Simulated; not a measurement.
## K: what the settings do to the optical spectrum

Aim: to see which settings the spectrum of K depends on, and what each costs. The cell comes from an older database entry, whose edges can differ from later determinations, mostly by under a per cent.

Method: DFT, PBE, plane-wave PAW, default files, scalar-relativistic, independent-particle optical response without local fields.

The database entry behind the starting cell lists a temperature near 5 K, so it need not match the best structure at ambient conditions.

### 1. Starting point

Symmetry: Im-3m, No. 229, cubic system. Conventional cell: a = 5.225 Å, b = 5.225 Å, c = 5.225 Å, α = 90.00°, β = 90.00°, γ = 90.00°. K has 8 K at 4.52 Å nearest.

### 2. Spectrum

With the density converged, the vertical transitions are summed over the zone.

input.yaml reads:

```yaml
crystal:
  lattice:
    - [-2.6125, 2.6125, 2.6125]
    - [2.6125, -2.6125, 2.6125]
    - [2.6125, 2.6125, -2.6125]
  atoms:
    - { symbol: K, position: [0.0, 0.0, 0.0] }
kpoints:
  mp_grid: { grid: [8, 8, 8] }
scf:
  occupations: { method: fermi_dirac, width: 0.05 }
hamiltonian:
  xc: pbe
  pseudopotentials: { kind: paw }
output:
  optics:
    e_range: [0, 20]
    de: 0.05
    sigma: 0.15
    drude_damping: 0.05
    nscf_kmesh: { grid: [10, 10, 10] }
    bands: { spectra_wanted_up_to: 20 }
```

The run is started by

```sh
> dft run input.yaml --threads 4 --pin off --max-ram 8192MiB --backend cpu --events-out ev --progress --plain --runs-dir out
```

Numbers of over 12 decimals in the logs are rounded to 6 here.

Output:

```text
[...]
Crystal: 1 atoms, lattice volume = 71.323 Å³
Basis set: ecut = 420 eV, 1433 PW (Γ)
Bands: 9, of which v1, the nominal top of the filled ones, is band 5 counted from 1 (4 counted from 0)
[...]
Space group: Im-3m (ITA 229), of the structure as read, at distance tolerance 4.1e-5 Å
k-points: 29 of 512
[...]
preconditioner: auto → none  [insulator: Δε(μ)=0.148 eV  Ē_g=4.115 eV  σ=0.050 eV  W_gap=0.63  n_scr=12 (ndim 8)  ℏωp=4.4 eV  f_vac=0.000  D(μ)=1.11/eV (n_scr^D=0)  ε∞_Penn≈2.1]
[...]
SCF 1 converged in 8 iterations: F = -1537.781205 eV  dr2 = 1.74e-12
[...]
SCF converged after 8 iterations
Free energy (F): -1537.781205 eV
[...]
Fermi energy:    1.922353 eV
[...]
(head of the table of spectra)
# intraband_term = drude
# n_periodic_directions = 3
# eps1_interband_at_0(xx yy zz xy xz yz) = 1.406999 1.406999 1.406999 -0.000000 0.000000 -0.000000
# eps1_interband_at_0_completed(xx yy zz) = 1.410692 1.410692 1.410692
# k_sum = mesh_cells
# eps2_relative_error = 0.0083
# drude_weight_relative_error = 0.0013
# eps1_interband_at_0_relative_error = 0.0075
# f_sum_interband_n_eff(xx yy zz) = 5.791525 5.791525 5.791525
# f_sum_interband_n_eff_momentum_only(xx yy zz) = 6.165606 6.165606 6.165606
# fermi_ev = 1.896687
# fermi_mp_grid = 10 10 10
# fermi_mp_shift = 0 0 0
# occupation_method = fermi_dirac
# smearing_width_ev = 5e-2
# drude_damping_ev = 5e-2
# drude_plasma_energy_squared_ev2(xx yy zz xy xz yz) = 17.786782 17.786782 17.786782 0.000000 -0.000000 0.000000
# drude_plasma_energy_ev(xx yy zz) = 4.217438 4.217438 4.217438
# f_sum_intraband_n_eff(xx yy zz) = 0.920051 0.920051 0.920051
# f_sum_n_eff(xx yy zz) = 6.711576 6.711576 6.711576 of n_electrons = 9.000000
```

Run time: 3.7 s. Hardware: 4 threads of Intel Xeon 6975P-C (Granite Rapids), shared host; peak memory 1 GiB.

Read-outs, printed or worked out from the files:

| Item | Value |
| --- | --- |
| centre of weight of the strongest loss peak in the window | 3.700 eV |
| Drude plasma energy, first axis | 4.217 eV |
| bands summed | 39 |
| spectra valid up to | 27.80 eV |
| program's estimate of the k-sum error in Im epsilon | 0.83 % |
| electrons in the f-sum | 6.712 |

The Im ε, any direction has structure finer than the step of the table below, so its rows give means over 0.5 eV, whole bins alone (the curve runs from 0.3 to 20 eV). Peaks (eV: height): 6.80: 0.252, 18.75: 0.870.

The Im ε, any direction by photon energy; means over each step:

```csv
photon energy (eV),"Im ε, any direction"
1.0,1.06
1.5,0.420
2.0,0.276
2.5,0.178
3.0,0.120
3.5,0.0892
4.0,0.0713
4.5,0.0863
5.0,0.134
5.5,0.151
6.0,0.172
6.5,0.178
7.0,0.209
7.5,0.144
8.0,0.102
8.5,0.0604
9.0,0.0354
9.5,0.0207
10.0,0.0129
10.5,0.00893
11.0,0.00877
11.5,0.00818
12.0,0.00523
12.5,0.00392
13.0,0.00307
13.5,0.00285
14.0,0.00242
14.5,0.00182
15.0,0.00179
15.5,0.0615
16.0,0.195
16.5,0.207
17.0,0.331
17.5,0.410
18.0,0.459
18.5,0.668
19.0,0.731
19.5,0.560
```

### 3. Functional LDA

Another local or semilocal functional on the same cell shows how much of the result is the choice of functional.

This step: DFT, LDA, plane-wave PAW, default files, scalar-relativistic, independent-particle optical response without local fields.

Changes to input.yaml since step 2:

```diff
@@ -12,3 +12,3 @@
 hamiltonian:
-  xc: pbe
+  xc: lda
   pseudopotentials: { kind: paw }
```

Output:

```text
[...]
Crystal: 1 atoms, lattice volume = 71.323 Å³
Basis set: ecut = 420 eV, 1433 PW (Γ)
Bands: 9, of which v1, the nominal top of the filled ones, is band 5 counted from 1 (4 counted from 0)
[...]
k-points: 29 of 512
[...]
SCF 1 converged in 8 iterations: F = -1496.239335 eV  dr2 = 2.50e-14
[...]
SCF converged after 8 iterations
Free energy (F): -1496.239335 eV
[...]
Fermi energy:    1.722485 eV
[...]
(head of the table of spectra)
# intraband_term = drude
# n_periodic_directions = 3
[...]
# eps1_interband_at_0_completed(xx yy zz) = 1.465984 1.465984 1.465984
# k_sum = mesh_cells
# eps2_relative_error = 0.0091
# drude_weight_relative_error = 0.0013
# eps1_interband_at_0_relative_error = 0.0094
# f_sum_interband_n_eff(xx yy zz) = 5.774663 5.774663 5.774663
# f_sum_interband_n_eff_momentum_only(xx yy zz) = 6.191839 6.191839 6.191839
# fermi_ev = 1.697223
# fermi_mp_grid = 10 10 10
# fermi_mp_shift = 0 0 0
# occupation_method = fermi_dirac
# smearing_width_ev = 5e-2
# drude_damping_ev = 5e-2
[...]
# drude_plasma_energy_ev(xx yy zz) = 4.218196 4.218196 4.218196
# f_sum_intraband_n_eff(xx yy zz) = 0.920381 0.920381 0.920381
# f_sum_n_eff(xx yy zz) = 6.695045 6.695045 6.695045 of n_electrons = 9.000000
```

Elapsed: 3.7 s, on 4 threads; peak memory 1 GiB.

Numbers from this step:

```
centre of weight of the strongest loss peak in the window : 3.717 eV
Drude plasma energy, first axis                           : 4.218 eV
spectra valid up to                                       : 27.78 eV
program's estimate of the k-sum error in Im epsilon       : 0.91 %
electrons in the f-sum                                    : 6.695
```

The Im ε has structure finer than the step of the table below, so its rows give means over 1 eV, whole bins alone (the curve runs from 0.3 to 20 eV). Peaks (eV: height): base run 6.8: 0.252, 18.8: 0.870; functional LDA 6.7: 0.249, 18.6: 0.942.

The runs together. The Im ε by photon energy; means over each step:

```csv
photon energy (eV),base run,functional LDA
1,1.64,1.68
2,0.279,0.347
3,0.123,0.150
4,0.0752,0.0907
5,0.128,0.139
6,0.163,0.177
7,0.194,0.178
8,0.102,0.0822
9,0.0367,0.0285
10,0.0134,0.0102
11,0.00874,0.00834
12,0.00545,0.00539
13,0.00319,0.00319
14,0.00239,0.00247
15,0.00558,0.0107
16,0.171,0.194
17,0.325,0.358
18,0.475,0.554
19,0.699,0.724
```

The Drude plasma energy along the first axis stays at 4.22 eV and the centre of weight of the strongest loss peak goes from 3.70 to 3.72 eV, at about the same cost.

### 4. Functional r2SCAN

Against step 2, at the same geometry, the functional and the cutoff change.

One rung up from the GGA: a meta-GGA.

This step: DFT, r2SCAN, plane-wave PAW, default files, scalar-relativistic, independent-particle optical response without local fields.

Changes to input.yaml since step 3:

```diff
@@ -12,3 +12,3 @@
 hamiltonian:
-  xc: lda
+  xc: r2scan
   pseudopotentials: { kind: paw }
```

Total energies of two functionals don't compare. The cutoff isn't typed and follows the default for these files.

Output:

```text
[...]
Crystal: 1 atoms, lattice volume = 71.323 Å³
Basis set: ecut = 500 eV, 1865 PW (Γ), exchange–correlation on 144×144×144 points (64 copies of the dense FFT grid, shifted against one another)
Bands: 9, of which v1, the nominal top of the filled ones, is band 5 counted from 1 (4 counted from 0)
[...]
k-points: 29 of 512
[...]
SCF 1 converged in 7 iterations: F = -1542.472311 eV  dr2 = 1.41e-12
[...]
SCF converged after 7 iterations
Free energy (F): -1542.472311 eV
[...]
Fermi energy:    1.977989 eV
[...]
(head of the table of spectra)
# intraband_term = drude
# n_periodic_directions = 3
[...]
# eps1_interband_at_0_completed(xx yy zz) = 1.322185 1.322185 1.322185
# k_sum = mesh_cells
# eps2_relative_error = 0.0072
# drude_weight_relative_error = 0.0013
# eps1_interband_at_0_relative_error = 0.0037
# f_sum_interband_n_eff(xx yy zz) = 6.112826 6.112826 6.112826
# f_sum_interband_n_eff_momentum_only(xx yy zz) = 5.894060 5.894060 5.894060
# fermi_ev = 1.947972
# fermi_mp_grid = 10 10 10
# fermi_mp_shift = 0 0 0
# occupation_method = fermi_dirac
# smearing_width_ev = 5e-2
# drude_damping_ev = 5e-2
[...]
# drude_plasma_energy_ev(xx yy zz) = 4.356964 4.356964 4.356964
# f_sum_intraband_n_eff(xx yy zz) = 0.981934 0.981934 0.981934
# f_sum_n_eff(xx yy zz) = 7.094760 7.094760 7.094760 of n_electrons = 9.000000
```

Run time: 7.2 s. Hardware: 4 threads; peak memory 1.2 GiB.

Numbers from this step:

```
centre of weight of the strongest loss peak in the window : 3.813 eV
Drude plasma energy, first axis                           : 4.357 eV
spectra valid up to                                       : 30.02 eV
program's estimate of the k-sum error in Im epsilon       : 0.72 %
electrons in the f-sum                                    : 7.095
```

The Im ε has structure finer than the step of the table below, so its rows give means over 0.5 eV, whole bins alone (the curve runs from 0.3 to 20 eV). Peaks (eV: height): base run 6.80: 0.252, 18.75: 0.870; functional r2SCAN 7.40: 0.256, 19.80: 0.775.

The runs together. The Im ε by photon energy; means over each step:

```csv
photon energy (eV),base run,functional r2SCAN
1.0,1.06,1.08
1.5,0.420,0.326
2.0,0.276,0.178
2.5,0.178,0.119
3.0,0.120,0.0845
3.5,0.0892,0.0651
4.0,0.0713,0.0505
4.5,0.0863,0.0437
5.0,0.134,0.0645
5.5,0.151,0.124
6.0,0.172,0.149
6.5,0.178,0.165
7.0,0.209,0.149
7.5,0.144,0.234
8.0,0.102,0.179
8.5,0.0604,0.143
9.0,0.0354,0.0921
9.5,0.0207,0.0575
10.0,0.0129,0.0357
10.5,0.00893,0.0226
11.0,0.00877,0.0152
11.5,0.00818,0.00964
12.0,0.00523,0.00856
12.5,0.00392,0.00832
13.0,0.00307,0.00635
13.5,0.00285,0.00439
14.0,0.00242,0.00315
14.5,0.00182,0.00296
15.0,0.00179,0.00248
15.5,0.0615,0.00189
16.0,0.195,0.0161
16.5,0.207,0.133
17.0,0.331,0.167
17.5,0.410,0.244
18.0,0.459,0.334
18.5,0.668,0.352
19.0,0.731,0.411
19.5,0.560,0.592
```

The Drude plasma energy along the first axis goes from 4.22 to 4.36 eV and the centre of weight of the strongest loss peak goes from 3.70 to 3.81 eV, at 1.9 times the base run's time.

### 5. The ladder

Times are for 4 threads of Intel Xeon 6975P-C (Granite Rapids), shared host. Results by setting:

```csv
no.,run,"Drude plasma energy, first axis (eV)",centre of weight of the strongest loss peak in the window (eV),time,memory (GiB)
1,spectrum,4.217,3.700,3.7 s,1.0
2,functional LDA,4.218,3.717,3.7 s,1.0
3,functional r2SCAN,4.357,3.813,7.2 s,1.2
```

### 6. Results

```
Drude plasma energy, first axis                                       : 4.22 eV
centre of weight of the strongest loss peak in the window, first axis : 3.70 eV
```

**Reading.** The Drude plasma energy along the first axis moves most in “functional r2SCAN” (+3 %). It changes by under 1 % in “functional LDA”. Along x the bare Drude plasma energy is 4.2 eV; Re ε first rises through zero at 3.70 eV. Across the runs of step 5 the Drude plasma energy, first axis runs from 4.22 eV (spectrum) to 4.36 eV (functional r2SCAN). In the base run ε includes the program's bounded estimate of what the bands above those summed add. The carriers' damping of 0.05 eV is typed, not computed; at 0.8 eV the carriers give 99 % of Im ε along the first axis; the rest comes from the sum over bands, which at low energy also holds close bands and the noise of the mesh. The Fermi-Dirac width of 0.05 eV acts as an electron temperature of 580 K in the carriers' term.

[Logs are printed without paths, hosts, clocks, repeated set-up lines and the standing remarks that a program may print on its own settings, such as how far it seeks lower states.]

[Hosts, paths, dates, database ids (printed as entryN), source tags and the programs' standing remarks are cut or masked in the printed files.]
